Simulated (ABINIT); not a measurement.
**Excitons of MgF2 (Sellaite): kernels and approximations**

Aim: the absorption spectrum of MgF2 (Sellaite) with electron-hole interaction, and what each part of the kernel does.

Calculated with ABINIT 10.8.3; PBE and many-body steps on it, plane waves.

### Step 1. The starting structure

The structure is tetragonal, space group P4_2/mnm (No. 136). The conventional cell has a = 4.625 Å, b = 4.625 Å, c = 3.052 Å, α = 90.00°, β = 90.00°, γ = 90.00°. Nearest to Mg lie 6 F at 1.98 to 2.00 Å. F has 3 Mg at 1.98 to 2.00 Å nearest. Farther neighbours and most contacts between anions are not listed.

The cell and positions come from the Crystallography Open Database and are kept as given unless a step says otherwise.

### Step 2. Empty states on the mesh, 4×4×4 mesh, 74 bands

This step: ABINIT 10.8.3; DFT, PBE, plane waves, norm-conserving pseudopotentials.

The sums over transitions need many empty states on a uniform mesh; this step solves for them.

run.abi

```
acell 3*1.0 Angstrom
rprim 
  4.625000000000 0.000000000000 0.000000000000
  0.000000000000 4.625000000000 0.000000000000
  0.000000000000 0.000000000000 3.052000000000
ntypat 2
znucl 12 9
natom 6
typat 1 1 2 2 2 2
xred 
  0.000000000000 0.000000000000 0.000000000000
  0.500000000000 0.500000000000 0.500000000000
  0.303000000000 0.303000000000 0.000000000000
  0.197000000000 0.803000000000 0.500000000000
  0.697000000000 0.697000000000 0.000000000000
  0.803000000000 0.197000000000 0.500000000000
pp_dirpath "pseudos"
pseudos "Mg.upf, F.upf"
ecut 38
ngkpt 4 4 4
nshiftk 1
shiftk 0 0 0
kptopt 1
chksymbreak 0
iscf -2
irdden 1
istwfk *1
nband 74
nbdbuf 6
tolwfr 1e-09
nstep 60
prtvol 0
indata_prefix "in"
outdata_prefix "out"
tmpdata_prefix "tmp"
```

Command:

```sh
OMP_NUM_THREADS=1 mpirun -n 4 abinit run.abi > log
```

Numbers of over 12 decimals in the logs are rounded to 6 here.

The program printed:

```text
.Version 10.8.3 of ABINIT. v10.8.2 released Aug 2026.

 Symmetries : space group P4_2/m n m (#136); Bravais tP (primitive tetrag.)
[... echo of the input left out ...]
== DATASET  1 ==================================================================
-   mpi_nproc: 4, omp_nthreads: 1 (-1 if OMP is not activated)

--- !DatasetInfo
iteration_state: {dtset: 1, }
dimensions: {natom: 6, nkpt: 18, mband: 74, nsppol: 1, nspinor: 1, nspden: 1, mpw: 4960, }
cutoff_energies: {ecut:  38.0, pawecutdg:  -1.0, }
[...]
1.39222    1.41490    1.41490    1.43053    1.43881    1.48100    1.49167    1.50396
   1.51238    1.51238    1.53911    1.59574    1.59574    1.68597    1.71933    1.76466
   1.76506    1.78507
 prteigrs : prtvol=0 or 1, do not print more k-points.

== END DATASET(S) ==============================================================
================================================================================

 -outvars: echo values of variables after computation  --------
            nband          74
             nkpt          18
          spgroup         136
 [... the other variables as echoed above ...]

 Calculation completed.
```

Wall time 58 s (4 MPI ranks of Intel Xeon Platinum 8259CL at 2.50GHz (Skylake/Cascade Lake), shared host); peak memory 0.41 GiB; 3.9 min of CPU time.

Numbers from this step:

```yaml
gap: 7.152 eV
k_of_the_valence_top: 0, 0, 0
k_of_the_conduction_bottom: 0, 0, 0
least_direct_gap: 7.152 eV
k_points_computed: 18
lowest_point_of_the_top_converged_band_above_the_valence_top: 42.80 eV
```

On this mesh the gap is 7.152 eV.

The density comes from a self-consistent run that is not shown.

### Step 3. Screening, 4×4×4 mesh, 68 bands, screening to 98 eV

The RPA dielectric matrix is built and inverted for each q.

This step: RPA screening on PBE, plane waves, norm-conserving pseudopotentials.

Changes to run.abi since step 2:

```diff
@@ -24,10 +24,11 @@
 chksymbreak 0
-iscf -2
-irdden 1
 istwfk *1
-nband 74
-nbdbuf 6
-tolwfr 1e-09
-nstep 60
-prtvol 0
+occopt 1
+irdwfk 1
+optdriver 3
+nband 68
+ecuteps 3.6
+inclvkb 2
+awtr 1
+symchi 1
 indata_prefix "in"
```

The program printed:

```text
.Version 10.8.3 of ABINIT. v10.8.2 released Aug 2026.

 Symmetries : space group P4_2/m n m (#136); Bravais tP (primitive tetrag.)
[... echo of the input left out ...]
== DATASET  1 ==================================================================
-   mpi_nproc: 4, omp_nthreads: 1 (-1 if OMP is not activated)

--- !DatasetInfo
iteration_state: {dtset: 1, }
dimensions: {natom: 6, nkpt: 18, mband: 68, nsppol: 1, nspinor: 1, nspden: 1, mpw: 4960, }
cutoff_energies: {ecut:  38.0, pawecutdg:  -1.0, }
[...]
--------------------------------------------------------------------------------
[... chi0 elements left out ...]
 For q-point:  0.000010 0.000020 0.000030
  dielectric constant =   1.9293
  dielectric constant without local fields =   2.0020

  Average fulfillment of the sum rule on Im[epsilon] for q-point    1 :     28.75  [%]
[... wings left out ...]
  q-point number  2        q = ( 0.250000, 0.000000, 0.000000) [r.l.u.]
--------------------------------------------------------------------------------
[... chi0 elements left out ...]
  Average fulfillment of the sum rule on Im[epsilon] for q-point    2 :     40.48  [%]

 [... 16 further q-points ...]
```

The job ended after 3.6 min (4 MPI ranks; peak memory 1.5 GiB; 14 min of CPU time).

This step gave:

```
ε∞ with local fields, on this mesh, along the program's q direction : 1.929
the same without local fields                                       : 2.002
plasma frequency                                                    : 31.84 eV
plane waves in the screening matrix                                 : 145
```

Local fields lower ε∞ by 4 %. On a Γ-centred mesh this coarse the value itself is usually too large, while a short band sum pulls it down.

### Step 4. Self-energy, 4×4×4 mesh, 68 bands, screening to 98 eV

The self-energy is evaluated for the states that the input lists, and the levels follow from it, in one-shot runs by the linearised quasiparticle equation.

This step: G0W0 on PBE, plane waves, norm-conserving pseudopotentials.

Changes to run.abi since step 3:

```diff
@@ -27,8 +27,15 @@
 irdwfk 1
-optdriver 3
+optdriver 4
 nband 68
+gwcalctyp 0
+ecutsigx 38
+symsigma 1
+nkptgw 1
+kptgw 
+  0.0000000000 0.0000000000 0.0000000000
+bdgw 
+  22 27
 ecuteps 3.6
-inclvkb 2
-awtr 1
-symchi 1
+irdscr 1
+ppmodel 1
 indata_prefix "in"
```

The program printed:

```text
.Version 10.8.3 of ABINIT. v10.8.2 released Aug 2026.

 Symmetries : space group P4_2/m n m (#136); Bravais tP (primitive tetrag.)
[... echo of the input left out ...]
== DATASET  1 ==================================================================
-   mpi_nproc: 4, omp_nthreads: 1 (-1 if OMP is not activated)

--- !DatasetInfo
iteration_state: {dtset: 1, }
dimensions: {natom: 6, nkpt: 18, mband: 68, nsppol: 1, nspinor: 1, nspden: 1, mpw: 4960, }
cutoff_energies: {ecut:  38.0, pawecutdg:  -1.0, }
[...]
25   7.219 -11.043  -6.580  -2.524   0.903  -0.108  -9.294   1.750   8.969
       26  12.373 -10.209  -5.029  -2.763   0.901  -0.110  -8.032   2.177  14.550
       27  12.373 -10.209  -5.029  -2.763   0.901  -0.110  -8.032   2.177  14.550

== END DATASET(S) ==============================================================
================================================================================

 -outvars: echo values of variables after computation  --------
           etotal      0.0000000000E+00
            nband          68
             nkpt          18
          spgroup         136
 [... the other variables as echoed above ...]

 Calculation completed.
```

Elapsed: 11 s, on 4 MPI ranks; peak memory 1.3 GiB.

Numbers from this step:

```
G0W0 gap on the points computed              : 11.30 eV
starting gap on the mesh                     : 7.152 eV
k of the valence top                         : 0, 0, 0
k of the conduction bottom                   : 0, 0, 0
least direct G0W0 gap on the computed points : 11.30 eV
```

The gap on the mesh goes from 7.15 eV to 11.30 eV, a correction of +4.15 eV.

The gap opens by 4.151 eV; the next steps shift the empty bands rigidly by 4.151 eV.

### Step 5. Excitons

Light makes an electron and a hole together. The Bethe-Salpeter equation adds their screened attraction and their exchange, in a window of bands around the gap.

This step: Bethe-Salpeter equation on PBE with a scissors shift, plane waves, norm-conserving pseudopotentials.

Changes to run.abi since step 4:

```diff
@@ -27,15 +27,17 @@
 irdwfk 1
-optdriver 4
-nband 68
-gwcalctyp 0
-ecutsigx 38
-symsigma 1
-nkptgw 1
-kptgw 
-  0.0000000000 0.0000000000 0.0000000000
-bdgw 
-  22 27
+optdriver 99
+bs_calctype 1
+mbpt_sciss 4.151 eV
+bs_loband 16
+nband 28
+bs_exchange_term 1
+bs_coulomb_term 11
+bs_coupling 0
+bs_algorithm 1
+bs_freq_mesh 0 17 0.1 eV
+zcut 0.15 eV
 ecuteps 3.6
+ecutwfn 19
+inclvkb 2
 irdscr 1
-ppmodel 1
 indata_prefix "in"
```

The program printed:

```text
.Version 10.8.3 of ABINIT. v10.8.2 released Aug 2026.

 Symmetries : space group P4_2/m n m (#136); Bravais tP (primitive tetrag.)
[... echo of the input left out ...]
== DATASET  1 ==================================================================
-   mpi_nproc: 4, omp_nthreads: 1 (-1 if OMP is not activated)

--- !DatasetInfo
iteration_state: {dtset: 1, }
dimensions: {natom: 6, nkpt: 18, mband: 28, nsppol: 1, nspinor: 1, nspden: 1, mpw: 1756, }
cutoff_energies: {ecut:  19.0, pawecutdg:  -1.0, }
electrons: {nelect:   4.80000000E+01, charge:   0.00000000E+00, occopt:   1.00000000E+00, tsmear:   1.00000000E-02, }

 Exciton: Calculation of dielectric properties by solving the Bethe-Salpeter equation
 in frequency domain and reciprocal space on a transitions basis set.
 Based on a program developed by L. Reining, V. Olevano, F. Sottile,
 S. Albrecht, and G. Onida. Incorporated in ABINIT by M. Giantomassi.

.Using double precision arithmetic ; gwpc =  8

[... cell and pseudopotentials left out ...]
--------------------------------------------------------------------------------

 ==== K-mesh for the wavefunctions ====
 Number of points in the irreducible wedge :    18
[... list of points left out ...]
 Together with 16 symmetry operations and time-reversal symmetry
 yields    64 points in the full Brillouin Zone.

 ==== Q-mesh for the screening function ====
 Number of points in the irreducible wedge :    18
[... list of points left out ...]
 Together with 16 symmetry operations and time-reversal symmetry
 yields    64 points in the full Brillouin Zone.

 vcoul_init : cutoff-mode = AUXILIARY_FUNCTION
 q-points for optical limit:   1
     1)      0.000010    0.000020    0.000030
 setmesh: FFT mesh size selected  =    30x   30x   20
          total number of points  =        18000

 ==== Fundamental parameters for the solution of the Bethe-Salpeter equation: ====
 Algorithm: Direct diagonalization.
 Dimension of the v, W matrices,  npweps  = 145
 Cutoff for the wavefunctions,    npwwfn  = 1731
 Number of k-points in the IBZ,   nkibz   = 18
 Highest empty band included,     nband   = 28
 === Spin UP ===
 Number of resonant transitions          2304
 Lowest occupied state                   16
 Highest occupied state                  24
 Lowest unoccupied state                 25
 Highest unoccupied state                28
 Minimum frequency [eV]           Emin    =   0.00
 Maximum frequency [eV]           Emax    =  17.00
 Frequency step [eV]              dE      =   0.10
 Lorentzian broadening [eV]       eta     =   0.15
 RPA L0 with KS energies and KS wavefunctions
 Scissors operator energy [eV] =          4.15
 Local fields effects (v term) included
 Excitonic effects (W term) included
 Full W_GG' included
 W is read from an external SCR file
 Resonant-only calculation (Hermitian case)

 Calculating epsilon_Macro(q-->0,w), along the following directions:
 q = (  1.391012  0.000000  0.000000) [r.l.u.]
 q = (  0.000000  1.391012  0.000000) [r.l.u.]
 q = (  0.000000  0.000000  0.917917) [r.l.u.]
 q = (  1.391012  0.000000  0.000000) [r.l.u.]
 q = (  0.000000  1.391012  0.000000) [r.l.u.]
 q = (  0.000000  0.000000  0.917917) [r.l.u.]
 Number of electrons calculated from density =   47.8596; Expected =   48.0000
 average of density, n =  0.108634
 r_s =    1.3001
 omega_plasma =   31.7935 [eV]

. Writing resonant excitonic Hamiltonian on file out_BSR; file size=   0.04 [Gb].
 Direct diagonalization of the resonant excitonic Hamiltonian, Matrix size= 2304
. Using LAPACK sequential version.
 Excitonic eigenvalues in eV up to n=   32
   9.61399  10.00317  10.00830  10.34511  10.64249  10.75029  10.75141  10.94583
  10.95046  10.99535  10.99942  11.12806  11.15446  11.19966  11.36157  11.43807
  11.46999  11.52920  11.55595  11.56250  11.57534  11.59868  11.60510  11.64801
  11.65981  11.67620  11.78287  11.78306  11.79863  11.81033  11.81965  11.83790

 First excitonic eigenvalue=    9.61 [eV]
 Last  excitonic eigenvalue=   20.51 [eV]

 GW  direct gap      11.30  0.00 [eV]
 EXC direct gap       9.61  0.00 [eV]
 EXC binding energy   1.69  0.00 [eV]

 Excitonic eigenvalues up to the GW energy gap [eV]
  1 (  9.61  0.00)
  2 ( 10.00  0.00)
  3 ( 10.01  0.00)
  4 ( 10.35  0.00)
  5 ( 10.64  0.00)
  6 ( 10.75  0.00)
[...]
12 ( 11.13  0.00)
 13 ( 11.15  0.00)
 14 ( 11.20  0.00)

 Macroscopic dielectric function:
 omega [eV] <KS_RPA_nlf>  <GW_RPA_nlf>  <BSE>
   0.0000   1.4342   0.0000   1.3214   0.0000   1.4141   0.0000
   0.1000   1.4342   0.0001   1.3214   0.0000   1.4142   0.0001
   0.2000   1.4343   0.0002   1.3214   0.0001   1.4143   0.0002
   0.3000   1.4345   0.0003   1.3215   0.0001   1.4144   0.0003
   0.4000   1.4347   0.0004   1.3216   0.0002   1.4146   0.0003
   0.5000   1.4350   0.0005   1.3217   0.0002   1.4149   0.0004
   0.6000   1.4354   0.0006   1.3218   0.0002   1.4152   0.0005
   0.7000   1.4358   0.0007   1.3220   0.0003   1.4155   0.0006
   0.8000   1.4363   0.0008   1.3222   0.0003   1.4160   0.0007
   0.9000   1.4369   0.0009   1.3224   0.0003   1.4165   0.0008

 Writing KS-RPA macroscopic dielectric function without local fields to file: out_RPA_NLF_MDF
 Writing GW-RPA macroscopic dielectric function without local fields to file: out_GW_NLF_MDF
 Writing EXC Macroscopic dielectric function to file: out_EXC_MDF

== END DATASET(S) ==============================================================
================================================================================

 -outvars: echo values of variables after computation  --------
           etotal      0.0000000000E+00
            nband          28
             nkpt          18
          spgroup         136
 [... the other variables as echoed above ...]

 Calculation completed.
```

Run time: 5.2 min. Hardware: 4 MPI ranks; peak memory 0.69 GiB.

This step gave:

```yaml
direct_gap_of_the_transition_levels: 11.30 eV
transitions_in_the_window: 2304
first_strong_exciton_over_a_fiftieth_of_the_strongest_listed: 10.00 eV
lowest_state: 9.614 eV
binding_of_the_lowest_state_below_the_direct_gap: 1.689 eV
coulomb_term_of_one_mesh_cell: 1.316 eV
```

The binding is 1.3 times the screened Coulomb term of one mesh cell (1.32 eV), so it is not shown settled.

The lowest state lies at 9.614 eV, 1.689 eV under the direct gap.

Lines within 3 meV are set at the lowest of them, and the highest group, which the list may cut short, is left out. Lines of the exciton spectrum (strongest = 100):

```csv
position (eV),lines merged,"oscillator strength, relative"
9.614,1,0.0
10.003,1,73
10.008,1,71
10.345,1,100
10.643,1,0.0
10.750,2,0.0
10.946,1,2.0
10.950,1,2.7
10.995,1,27
10.999,1,28
11.128,1,0.0
11.155,1,0.1
11.200,1,0.0
11.362,1,37
```

The ε₂ has structure finer than the step of the table below, so its rows give means over 0.5 eV, whole bins alone (the curve runs from 0 to 16.9 eV). Peaks (eV: height): BSE 10.00: 3.06, 11.00: 1.44, 15.10: 0.980; no electron-hole interaction 12.90: 0.698, 14.10: 1.18, 14.60: 1.31, 15.30: 0.960, 15.70: 1.03, 16.10: 1.03; Kohn-Sham, no shift 9.90: 1.27, 10.40: 1.27, 11.60: 1.07, 13.00: 1.45, 14.10: 2.00, 15.50: 1.22.

Mean over the three Cartesian directions of q; broadening 0.15 eV; transition window only. Limits: finite bands, cutoff and mesh; coarse k mesh; exciton not shown settled in the k mesh. Table of ε₂ by photon energy; means over each step:

```csv
photon energy (eV),BSE,no electron-hole interaction,"Kohn-Sham, no shift"
0.5,4.3e-4,1.9e-4,5.1e-4
1.0,8.7e-4,3.8e-4,0.00103
1.5,0.00132,5.8e-4,0.00157
2.0,0.00183,7.8e-4,0.00214
2.5,0.00237,0.00100,0.00279
3.0,0.00297,0.00124,0.00355
3.5,0.00366,0.00148,0.00447
4.0,0.00448,0.00176,0.00554
4.5,0.00546,0.00206,0.00691
5.0,0.00667,0.00240,0.00876
5.5,0.00822,0.00278,0.0114
6.0,0.0102,0.00324,0.0155
6.5,0.0130,0.00375,0.0235
7.0,0.0170,0.00438,0.0529
7.5,0.0231,0.00514,0.187
8.0,0.0335,0.00607,0.273
8.5,0.0540,0.00729,0.484
9.0,0.107,0.00890,0.546
9.5,0.383,0.0112,0.656
10.0,2.16,0.0147,0.925
10.5,1.46,0.0210,1.01
11.0,1.09,0.0382,0.742
11.5,0.932,0.156,0.902
12.0,0.881,0.216,0.928
12.5,0.833,0.409,0.930
13.0,0.650,0.570,1.28
13.5,0.701,0.612,1.31
14.0,0.770,0.907,1.77
14.5,0.739,0.996,0.963
15.0,0.892,0.713,0.903
15.5,0.786,0.891,1.07
16.0,0.699,0.928,0.667
16.5,0.746,0.905,0.330
```

### Step 6. Triplet (no exchange term)

Changes to run.abi since step 5:

```diff
@@ -30,5 +30,5 @@
 mbpt_sciss 4.151 eV
-bs_loband 16
-nband 28
-bs_exchange_term 1
+bs_loband 13
+nband 26
+bs_exchange_term 0
 bs_coulomb_term 11
@@ -36,3 +36,3 @@
 bs_algorithm 1
-bs_freq_mesh 0 17 0.1 eV
+bs_freq_mesh 0 15 0.1 eV
 zcut 0.15 eV
```

The program printed:

```text
.Version 10.8.3 of ABINIT. v10.8.2 released Aug 2026.

 Symmetries : space group P4_2/m n m (#136); Bravais tP (primitive tetrag.)
[... echo of the input left out ...]
== DATASET  1 ==================================================================
-   mpi_nproc: 4, omp_nthreads: 1 (-1 if OMP is not activated)

--- !DatasetInfo
iteration_state: {dtset: 1, }
dimensions: {natom: 6, nkpt: 18, mband: 26, nsppol: 1, nspinor: 1, nspden: 1, mpw: 1756, }
cutoff_energies: {ecut:  19.0, pawecutdg:  -1.0, }
electrons: {nelect:   4.80000000E+01, charge:   0.00000000E+00, occopt:   1.00000000E+00, tsmear:   1.00000000E-02, }

 Exciton: Calculation of dielectric properties by solving the Bethe-Salpeter equation
 in frequency domain and reciprocal space on a transitions basis set.
 Based on a program developed by L. Reining, V. Olevano, F. Sottile,
 S. Albrecht, and G. Onida. Incorporated in ABINIT by M. Giantomassi.

.Using double precision arithmetic ; gwpc =  8

[... cell and pseudopotentials left out ...]
--------------------------------------------------------------------------------

 ==== K-mesh for the wavefunctions ====
 Number of points in the irreducible wedge :    18
[... list of points left out ...]
 Together with 16 symmetry operations and time-reversal symmetry
 yields    64 points in the full Brillouin Zone.

 ==== Q-mesh for the screening function ====
 Number of points in the irreducible wedge :    18
[... list of points left out ...]
 Together with 16 symmetry operations and time-reversal symmetry
 yields    64 points in the full Brillouin Zone.

 vcoul_init : cutoff-mode = AUXILIARY_FUNCTION
 q-points for optical limit:   1
     1)      0.000010    0.000020    0.000030
 setmesh: FFT mesh size selected  =    30x   30x   20
[...]
average of density, n =  0.108634
 r_s =    1.3001
 omega_plasma =   31.7935 [eV]

. Writing resonant excitonic Hamiltonian on file out_BSR; file size=   0.02 [Gb].
 Direct diagonalization of the resonant excitonic Hamiltonian, Matrix size= 1536
. Using LAPACK sequential version.
 Excitonic eigenvalues in eV up to n=   32
   9.60362   9.96932   9.97542  10.33412  10.64635  10.72371  10.72784  10.93482
  10.93950  10.97695  10.98203  11.10323  11.15203  11.19362  11.25846  11.28239
  11.34305  11.34988  11.36601  11.46366  11.53162  11.55455  11.57496  11.57617
  11.60226  11.60872  11.60927  11.69014  11.78551  11.78686  11.79938  11.81793

 First excitonic eigenvalue=    9.60 [eV]
 Last  excitonic eigenvalue=   20.26 [eV]

 GW  direct gap      11.30  0.00 [eV]
 EXC direct gap       9.60  0.00 [eV]
 EXC binding energy   1.70  0.00 [eV]

 Excitonic eigenvalues up to the GW energy gap [eV]
  1 (  9.60  0.00)
  2 (  9.97  0.00)
  3 (  9.98  0.00)
[...]
15 ( 11.26  0.00)
 16 ( 11.28  0.00)

 Macroscopic dielectric function:
 omega [eV] <KS_RPA_nlf>  <GW_RPA_nlf>  <BSE>
   0.0000   1.3164   0.0000   1.2295   0.0000   1.2928   0.0000
   0.1000   1.3164   0.0001   1.2295   0.0000   1.2929   0.0001
   0.2000   1.3165   0.0002   1.2296   0.0001   1.2929   0.0001
[...]
0.8000   1.3181   0.0007   1.2302   0.0002   1.2943   0.0005
   0.9000   1.3186   0.0008   1.2303   0.0003   1.2946   0.0006

 Writing KS-RPA macroscopic dielectric function without local fields to file: out_RPA_NLF_MDF
 Writing GW-RPA macroscopic dielectric function without local fields to file: out_GW_NLF_MDF
 Writing EXC Macroscopic dielectric function to file: out_EXC_MDF

== END DATASET(S) ==============================================================
================================================================================

 -outvars: echo values of variables after computation  --------
           etotal      0.0000000000E+00
            nband          26
             nkpt          18
          spgroup         136
 [... the other variables as echoed above ...]

 Calculation completed.
```

Elapsed: 2.1 min, on 4 MPI ranks; peak memory 0.69 GiB; 8.2 min of CPU time.

The lowest triplet lies at 9.604 eV; without spin-orbit coupling triplets are dark, so no spectrum is read.

[end of part 1 of 3]

[Paths, hosts, dates, memory and timing lines, banners, echoed tables and standing remarks are left out of the program output.]

[Logs are printed without paths, hosts, clocks, repeated set-up lines and the standing remarks that a program may print on its own settings, such as how far it seeks lower states.]

[Runs of the session that timed out or met a known fault of the program may be left out.]

[Hosts, paths, dates, database ids (printed as entryN), source tags and the programs' standing remarks are cut or masked in the printed files.]

[G0W0 gaps are taken among the corrected bands and points alone; a level outside them can change the order at an edge.]

[Where the unnamed code stands beside ABINIT at settings called matched, ABINIT's density can come from a denser mesh and the files from another edition; pairs whose starting gaps differed by over 0.03 eV were left out, so agreement reads better than it is.]
